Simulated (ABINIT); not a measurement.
# H (Cmce): Bethe-Salpeter spectra with ABINIT, part 3 of 3

Aim: the absorption spectrum of H (Cmce) with electron-hole interaction, and what each part of the kernel does.

ABINIT 10.8.3.22 (patched build); PBEsol and many-body steps on it, plane waves. Known limits of the many-body steps: not at the basis limit; coarse k mesh; bindings not settled in the k mesh.

So far. Step 7 (Beyond Tamm-Dancoff): The lowest state lies at 12.310 eV, 3.171 eV under the direct gap. Step 10 (Empty states on the mesh, 4×4×4 mesh, 18 bands): On this mesh the gap is 9.263 eV.

## Step 11: Denser, shifted k mesh (4×4×4)

This step: Bethe-Salpeter equation on PBEsol with a scissors shift, plane waves, norm-conserving pseudopotentials.

The input, run.abi:

```
acell 3*1.0 Angstrom
rprim 
  2.623481379900 -2.566904816800 0.000000000000
  2.623481379900 2.566904816800 0.000000000000
  0.000000000000 0.000000000000 4.141818000000
ntypat 1
znucl 1
natom 4
typat 1 1 1 1
xred 
  0.953295630000 0.046704370000 0.068508890000
  0.453295630000 0.546704370000 0.431491110000
  0.546704370000 0.453295630000 0.568508890000
  0.046704370000 0.953295630000 0.931491110000
pp_dirpath "pseudos"
pseudos "H.upf"
ecut 32
ngkpt 4 4 4
nshiftk 1
shiftk 0.11 0.21 0.31
kptopt 3
chksymbreak 0
istwfk *1
occopt 1
irdwfk 1
optdriver 99
bs_calctype 1
mbpt_sciss 5.710 eV
bs_loband 1
nband 8
bs_exchange_term 1
bs_coulomb_term 21
bs_coupling 0
bs_algorithm 2
bs_freq_mesh 0 22 0.1 eV
zcut 0.15 eV
ecuteps 3
ecutwfn 16
inclvkb 2
mdf_epsinf 1.38
irdden 1
bs_haydock_niter 300
bs_haydock_tol -0.02 0
indata_prefix "in"
outdata_prefix "out"
tmpdata_prefix "tmp"
```

Command:

```console
$ abinit run.abi > log
```

Numbers of over 12 decimals in the logs are rounded to 6 here.

Output:

```text
.Version 10.8.3.22 of ABINIT. v10.8.2 released Aug 2026.

 Symmetries : space group Cm c a (# 64); Bravais oC (1-face-center ortho.)
[... echo of the input left out ...]
== DATASET  1 ==================================================================
-   mpi_nproc: 1, omp_nthreads: -1 (-1 if OMP is not activated)

--- !DatasetInfo
iteration_state: {dtset: 1, }
dimensions: {natom: 4, nkpt: 64, mband: 8, nsppol: 1, nspinor: 1, nspden: 1, mpw: 1162, }
cutoff_energies: {ecut:  16.0, pawecutdg:  -1.0, }
[...]
0.1000   1.4517   0.0001   1.3051   0.0000   1.4374   0.0001
   0.2000   1.4518   0.0002   1.3052   0.0001   1.4375   0.0002
[...]
0.8000   1.4538   0.0008   1.3057   0.0002   1.4393   0.0007
   0.9000   1.4543   0.0009   1.3059   0.0003   1.4398   0.0008

== END DATASET(S) ==============================================================
================================================================================

 -outvars: echo values of variables after computation  --------
           etotal      0.0000000000E+00
            nband           8
             nkpt          64
          spgroup          64
 [... the other variables as echoed above ...]

 Calculation completed.
```

Run time: 45 s. Hardware: 1 MPI rank of Intel Xeon Platinum 8259CL at 2.50GHz (Skylake/Cascade Lake), shared host; peak memory 0.13 GiB.

This step gave:

```yaml
direct_gap_of_the_transition_levels: 15.54 eV
transitions_in_the_window: 768
coulomb_term_of_one_mesh_cell: 1.937 eV
```

The ε₂ has structure finer than the step of the table below, so its rows give means over 1 eV, whole bins alone (the curve runs from 0 to 21.9 eV). Peaks (eV: height): BSE 11.6: 9.19, 12.2: 4.49; no electron-hole interaction 16.3: 3.06; Kohn-Sham, no shift 10.6: 3.07.

Mean over the three Cartesian directions of q; broadening 0.15 eV; transition window only. Limits: finite bands, cutoff and mesh; coarse k mesh; exciton not shown settled in the k mesh. ε₂ against photon energy; means over each step:

| photon energy (eV) | BSE | no electron-hole interaction | Kohn-Sham, no shift |
| --- | --- | --- | --- |
| 1 | 9.0e-4 | 3.0e-4 | 0.00102 |
| 2 | 0.00187 | 6.1e-4 | 0.00213 |
| 3 | 0.00300 | 9.4e-4 | 0.00348 |
| 4 | 0.00445 | 0.00133 | 0.00528 |
| 5 | 0.00646 | 0.00177 | 0.00789 |
| 6 | 0.00945 | 0.00231 | 0.0121 |
| 7 | 0.0144 | 0.00299 | 0.0202 |
| 8 | 0.0237 | 0.00390 | 0.0393 |
| 9 | 0.0450 | 0.00513 | 0.124 |
| 10 | 0.118 | 0.00694 | 1.63 |
| 11 | 1.25 | 0.00978 | 2.40 |
| 12 | 4.77 | 0.0147 | 0.892 |
| 13 | 0.405 | 0.0246 | 0.761 |
| 14 | 0.364 | 0.0512 | 0.599 |
| 15 | 0.224 | 0.248 | 0.607 |
| 16 | 0.336 | 2.34 | 0.421 |
| 17 | 0.282 | 1.90 | 0.437 |
| 18 | 0.222 | 0.746 | 0.325 |
| 19 | 0.141 | 0.738 | 0.167 |
| 20 | 0.121 | 0.585 | 0.0401 |
| 21 | 0.0896 | 0.569 | 0.0107 |

## Step 12: Empty states on the mesh, 4×4×4 mesh, 18 bands

This step: DFT, PBEsol, plane waves, norm-conserving pseudopotentials.

run.abi, as its differences from that of step 11:

```diff
@@ -22,23 +22,10 @@
 chksymbreak 0
+iscf -2
+irdden 1
 istwfk *1
-occopt 1
-irdwfk 1
-optdriver 99
-bs_calctype 1
-mbpt_sciss 5.710 eV
-bs_loband 1
-nband 8
-bs_exchange_term 1
-bs_coulomb_term 21
-bs_coupling 0
-bs_algorithm 2
-bs_freq_mesh 0 22 0.1 eV
-zcut 0.15 eV
-ecuteps 3
-ecutwfn 16
-inclvkb 2
-mdf_epsinf 1.38
-irdden 1
-bs_haydock_niter 300
-bs_haydock_tol -0.02 0
+nband 18
+nbdbuf 4
+tolwfr 1e-09
+nstep 60
+prtvol 0
 indata_prefix "in"
```

Command:

```console
$ abinit run.abi > log
```

Output:

```text
.Version 10.8.3.22 of ABINIT. v10.8.2 released Aug 2026.

 Symmetries : space group Cm c a (# 64); Bravais oC (1-face-center ortho.)
[... echo of the input left out ...]
== DATASET  1 ==================================================================
-   mpi_nproc: 1, omp_nthreads: -1 (-1 if OMP is not activated)

--- !DatasetInfo
iteration_state: {dtset: 1, }
dimensions: {natom: 4, nkpt: 64, mband: 18, nsppol: 1, nspinor: 1, nspden: 1, mpw: 3273, }
cutoff_energies: {ecut:  32.0, pawecutdg:  -1.0, }
[...]
-0.37190   -0.30788    0.10464    0.14616    0.17544    0.24185    0.28286    0.32351
   0.39281    0.40904    0.48422    0.56455    0.59640    0.60613    0.64522    0.68090
   0.69941    0.74053
 prteigrs : prtvol=0 or 1, do not print more k-points.

== END DATASET(S) ==============================================================
================================================================================

 -outvars: echo values of variables after computation  --------
            nband          18
             nkpt          64
          spgroup          64
 [... the other variables as echoed above ...]

 Calculation completed.
```

It took 36 s on 1 MPI rank; peak memory 0.12 GiB.

This step gave:

```
gap                                                           : 9.263 eV
k of the valence top                                          : 0.0275, 0.0525, 0.0775
k of the conduction bottom                                    : 0.0275, -0.4475, -0.4225
least direct gap                                              : 9.830 eV
k points computed                                             : 64
lowest point of the top converged band, above the valence top : 22.96 eV
```

On this mesh the gap is 9.263 eV.

## Step 13: Denser, shifted k mesh (4×4×4)

This step: Bethe-Salpeter equation on PBEsol with a scissors shift, plane waves, norm-conserving pseudopotentials.

run.abi, as its differences from that of step 12:

```diff
@@ -22,10 +22,23 @@
 chksymbreak 0
-iscf -2
+istwfk *1
+occopt 1
+irdwfk 1
+optdriver 99
+bs_calctype 1
+mbpt_sciss 5.710 eV
+bs_loband 1
+nband 8
+bs_exchange_term 1
+bs_coulomb_term 21
+bs_coupling 0
+bs_algorithm 2
+bs_freq_mesh 0 22 0.1 eV
+zcut 0.15 eV
+ecuteps 3
+ecutwfn 16
+inclvkb 2
+mdf_epsinf 1.38
 irdden 1
-istwfk *1
-nband 18
-nbdbuf 4
-tolwfr 1e-09
-nstep 60
-prtvol 0
+bs_haydock_niter 300
+bs_haydock_tol -0.02 0
 indata_prefix "in"
```

Command:

```console
$ abinit run.abi > log
```

Output:

```text
.Version 10.8.3.22 of ABINIT. v10.8.2 released Aug 2026.

 Symmetries : space group Cm c a (# 64); Bravais oC (1-face-center ortho.)
[... echo of the input left out ...]
== DATASET  1 ==================================================================
-   mpi_nproc: 1, omp_nthreads: -1 (-1 if OMP is not activated)

--- !DatasetInfo
iteration_state: {dtset: 1, }
dimensions: {natom: 4, nkpt: 64, mband: 8, nsppol: 1, nspinor: 1, nspden: 1, mpw: 1162, }
cutoff_energies: {ecut:  16.0, pawecutdg:  -1.0, }
[...]
0.1000   1.4517   0.0001   1.3051   0.0000   1.4374   0.0001
   0.2000   1.4518   0.0002   1.3052   0.0001   1.4375   0.0002
[...]
0.8000   1.4538   0.0008   1.3057   0.0002   1.4393   0.0007
   0.9000   1.4543   0.0009   1.3059   0.0003   1.4398   0.0008

== END DATASET(S) ==============================================================
================================================================================

 -outvars: echo values of variables after computation  --------
           etotal      0.0000000000E+00
            nband           8
             nkpt          64
          spgroup          64
 [... the other variables as echoed above ...]

 Calculation completed.
```

Wall time 45 s (1 MPI rank); peak memory 0.13 GiB.

Numbers from this step:

```yaml
direct_gap_of_the_transition_levels: 15.54 eV
transitions_in_the_window: 768
coulomb_term_of_one_mesh_cell: 1.937 eV
```

## Step 14: Negative scissors

run.abi, as its differences from that of step 13:

```diff
@@ -17,6 +17,6 @@
 ecut 32
-ngkpt 4 4 4
+ngkpt 4 4 2
 nshiftk 1
-shiftk 0.11 0.21 0.31
-kptopt 3
+shiftk 0 0 0
+kptopt 1
 chksymbreak 0
@@ -27,18 +27,15 @@
 bs_calctype 1
-mbpt_sciss 5.710 eV
+mbpt_sciss -3.0 eV
 bs_loband 1
-nband 8
+nband 4
 bs_exchange_term 1
-bs_coulomb_term 21
+bs_coulomb_term 11
 bs_coupling 0
-bs_algorithm 2
-bs_freq_mesh 0 22 0.1 eV
+bs_algorithm 1
+bs_freq_mesh 0 10 0.1 eV
 zcut 0.15 eV
-ecuteps 3
+ecuteps 3.6
 ecutwfn 16
 inclvkb 2
-mdf_epsinf 1.38
-irdden 1
-bs_haydock_niter 300
-bs_haydock_tol -0.02 0
+irdscr 1
 indata_prefix "in"
```

Command:

```console
$ abinit run.abi > log
```

Output:

```text
.Version 10.8.3.22 of ABINIT. v10.8.2 released Aug 2026.

 Symmetries : space group Cm c a (# 64); Bravais oC (1-face-center ortho.)
[... echo of the input left out ...]
== DATASET  1 ==================================================================
-   mpi_nproc: 1, omp_nthreads: -1 (-1 if OMP is not activated)

--- !DatasetInfo
iteration_state: {dtset: 1, }
dimensions: {natom: 4, nkpt: 14, mband: 4, nsppol: 1, nspinor: 1, nspden: 1, mpw: 1168, }
cutoff_energies: {ecut:  16.0, pawecutdg:  -1.0, }
electrons: {nelect:   4.00000000E+00, charge:   0.00000000E+00, occopt:   1.00000000E+00, tsmear:   1.00000000E-02, }

 Exciton: Calculation of dielectric properties by solving the Bethe-Salpeter equation
 in frequency domain and reciprocal space on a transitions basis set.
 Based on a program developed by L. Reining, V. Olevano, F. Sottile,
 S. Albrecht, and G. Onida. Incorporated in ABINIT by M. Giantomassi.

.Using double precision arithmetic ; gwpc =  8

[... cell and pseudopotentials left out ...]
--------------------------------------------------------------------------------

 ==== K-mesh for the wavefunctions ====
 Number of points in the irreducible wedge :    14
[... list of points left out ...]
 Together with  8 symmetry operations and time-reversal symmetry
 yields    32 points in the full Brillouin Zone.

 ==== Q-mesh for the screening function ====
 Number of points in the irreducible wedge :    14
[... list of points left out ...]
 Together with  8 symmetry operations and time-reversal symmetry
 yields    32 points in the full Brillouin Zone.

 vcoul_init : cutoff-mode = AUXILIARY_FUNCTION
 q-points for optical limit:   1
     1)      0.000010    0.000020    0.000030
 setmesh: FFT mesh size selected  =    20x   20x   24
[...]
average of density, n =  0.010624
 r_s =    2.8219
 omega_plasma =    9.9425 [eV]

. Writing resonant excitonic Hamiltonian on file out_BSR; file size=   0.00 [Gb].
 Direct diagonalization of the resonant excitonic Hamiltonian, Matrix size= 128
. Using LAPACK sequential version.
 Excitonic eigenvalues in eV up to n=   32
   3.61661   3.65714   4.03149   4.10982   4.26918   4.37534   4.65589   4.72947
   4.79638   4.82722   4.85729   4.87967   4.91729   4.96206   4.98658   5.01627
   5.06033   5.08826   5.12346   5.13134   5.15793   5.18983   5.20628   5.24357
   5.35426   5.36080   5.39428   5.40246   5.40654   5.42237   5.43581   5.47528

 First excitonic eigenvalue=    3.62 [eV]
 Last  excitonic eigenvalue=    9.65 [eV]

 GW  direct gap       6.77  0.00 [eV]
 EXC direct gap       3.62  0.00 [eV]
 EXC binding energy   3.15  0.00 [eV]

 Excitonic eigenvalues up to the GW energy gap [eV]
  1 (  3.62  0.00)
  2 (  3.66  0.00)
  3 (  4.03  0.00)
[...]
96 (  6.73  0.00)
 97 (  6.75  0.00)

 Macroscopic dielectric function:
 omega [eV] <KS_RPA_nlf>  <GW_RPA_nlf>  <BSE>
   0.0000   1.3052   0.0000   1.4242   0.0000   1.7271   0.0000
   0.1000   1.3052   0.0001   1.4242   0.0002   1.7275   0.0012
   0.2000   1.3053   0.0002   1.4245   0.0004   1.7287   0.0024
[...]
0.8000   1.3069   0.0006   1.4289   0.0018   1.7535   0.0104
   0.9000   1.3074   0.0007   1.4301   0.0020   1.7609   0.0119

 Writing KS-RPA macroscopic dielectric function without local fields to file: out_RPA_NLF_MDF
 Writing GW-RPA macroscopic dielectric function without local fields to file: out_GW_NLF_MDF
 Writing EXC Macroscopic dielectric function to file: out_EXC_MDF

== END DATASET(S) ==============================================================
================================================================================

 -outvars: echo values of variables after computation  --------
           etotal      0.0000000000E+00
            nband           4
             nkpt          14
          spgroup          64
 [... the other variables as echoed above ...]

 Calculation completed.
```

Elapsed: 3 s, on 1 MPI rank; peak memory 0.06 GiB.

The run ended normally, though the input holds a fault or crude settings.

The fault put into this input: negative scissors.

## Step 15: The runs together

Times are wall times on 1 MPI rank of Intel Xeon Platinum 8259CL at 2.50GHz (Skylake/Cascade Lake), shared host, good to a factor of about two.

| run | mesh | transitions | broadening (eV) | direct gap (eV) | lowest state (eV) | binding (eV) | mesh cell's term (eV) | tallest peak (eV) | height | time |
| --- | --- | --- | --- | --- | --- | --- | --- | --- | --- | --- |
| excitons | 4×4×2 | 384 | 0.15 | 15.481 | 12.143 | 3.338 | 2.440 | 12.20 | 5.63 | 15 s |
| triplet (no exchange term) | 4×4×2 | 128 | 0.15 | 15.481 | 11.304 | 4.178 | 2.440 | - | - | 2.9 s |
| beyond Tamm-Dancoff | 4×4×2 | 128 | 0.15 | 15.481 | 12.310 | 3.171 | 2.440 | 12.30 | 3.32 | 4 s |
| RPA with local fields (no direct term) | 4×4×2 | 384 | 0.15 | 15.481 | - | - | - | 16.40 | 1.81 | 3.2 s |
| model screening | 4×4×2 | 384 | 0.15 | 15.481 | - | - | 2.440 | 12.30 | 6.07 | 16 s |
| denser, shifted k mesh (4×4×4) | 4×4×4 | 768 | 0.15 | 15.540 | - | - | 1.937 | 11.60 | 9.19 | 45 s |
| denser, shifted k mesh (4×4×4) | 4×4×4 | 768 | 0.15 | 15.540 | - | - | 1.937 | 11.60 | 9.19 | 45 s |

## Step 16: Outcome

| Quantity | Value |
| --- | --- |
| excitons | lowest state 12.143 eV (not settled in the k mesh) |
| triplet (no exchange term) | lowest state 11.304 eV (not settled in the k mesh) |
| beyond Tamm-Dancoff | lowest state 12.310 eV (not settled in the k mesh) |
| RPA with local fields (no direct term) | tallest peak 16.4 eV |
| model screening | tallest peak 12.3 eV |
| denser, shifted k mesh (4×4×4) | tallest peak 11.6 eV |
| denser, shifted k mesh (4×4×4) | tallest peak 11.6 eV |

On the 4×4×2 mesh the lowest exciton lies at 12.143 eV, 3.338 eV below the direct gap; one cell of the mesh carries a screened Coulomb term of 2.44 eV by a cubic estimate, rough for this lattice, so this binding is not shown settled. The rigid shift leaves the direct gap −0.14 eV from the G0W0 value, so all exciton energies with it are off by about as much; bindings are little touched. Triplet (no exchange term), against «excitons (4×4×2)»: the lowest state moves by −0.839 eV (keys changed: nband, bs_exchange_term and bs_freq_mesh). Triplets are dark. Beyond Tamm-Dancoff, against «excitons (4×4×2)»: the lowest state moves by +0.167 eV (keys changed: nband, bs_coupling and bs_freq_mesh). RPA with local fields (no direct term), against «excitons (4×4×2)»: the tallest peak goes from 12.20 eV to 16.40 eV (keys changed: bs_coulomb_term, bs_algorithm, bs_haydock_niter and bs_haydock_tol). Model screening, against «excitons (4×4×2)»: the tallest peak goes from 12.20 eV to 12.30 eV (keys changed: bs_coulomb_term, bs_algorithm, irdscr, mdf_epsinf, irdden, bs_haydock_niter and bs_haydock_tol). Denser, shifted k mesh (4×4×4), against «model screening (4×4×2)»: the tallest peak goes from 12.30 eV to 11.60 eV (keys changed: ngkpt, shiftk, kptopt, bs_freq_mesh and ecuteps). Denser, shifted k mesh (4×4×4), against «denser, shifted k mesh (4×4×4)»: the tallest peak stays. For «beyond Tamm-Dancoff» the program prints the energy to 0.01 eV alone, so further digits and smaller shifts mean nothing. A rigid shift treats all transitions alike. In the G0W0 table the openings from the upper filled bands to the empty bands at the same k run from +5.74 to +6.71 eV (median +5.85), where the shift is +5.71 eV, so peaks stand off by such differences. Lines within a few meV of each other can be one level split by numerical noise, or distinct levels. Screening is static and electronic alone, and only transitions inside the band window count. The 4×4×2 mesh is coarse for this cell, which bears on the long-range parts of exchange and screening.

[Paths, hosts, dates, memory and timing lines, banners, echoed tables and standing remarks are left out of the program output.]

[Logs are printed without paths, hosts, clocks, repeated set-up lines and the standing remarks that a program may print on its own settings, such as how far it seeks lower states.]

[Runs of the session that timed out or met a known fault of the program may be left out.]

[Hosts, paths, dates, database ids (printed as entryN), source tags and the programs' standing remarks are cut or masked in the printed files.]

[G0W0 gaps are taken among the corrected bands and points alone; a level outside them can change the order at an edge.]

[Where the unnamed code stands beside ABINIT at settings called matched, ABINIT's density can come from a denser mesh and the files from another edition; pairs whose starting gaps differed by over 0.03 eV were left out, so agreement reads better than it is.]
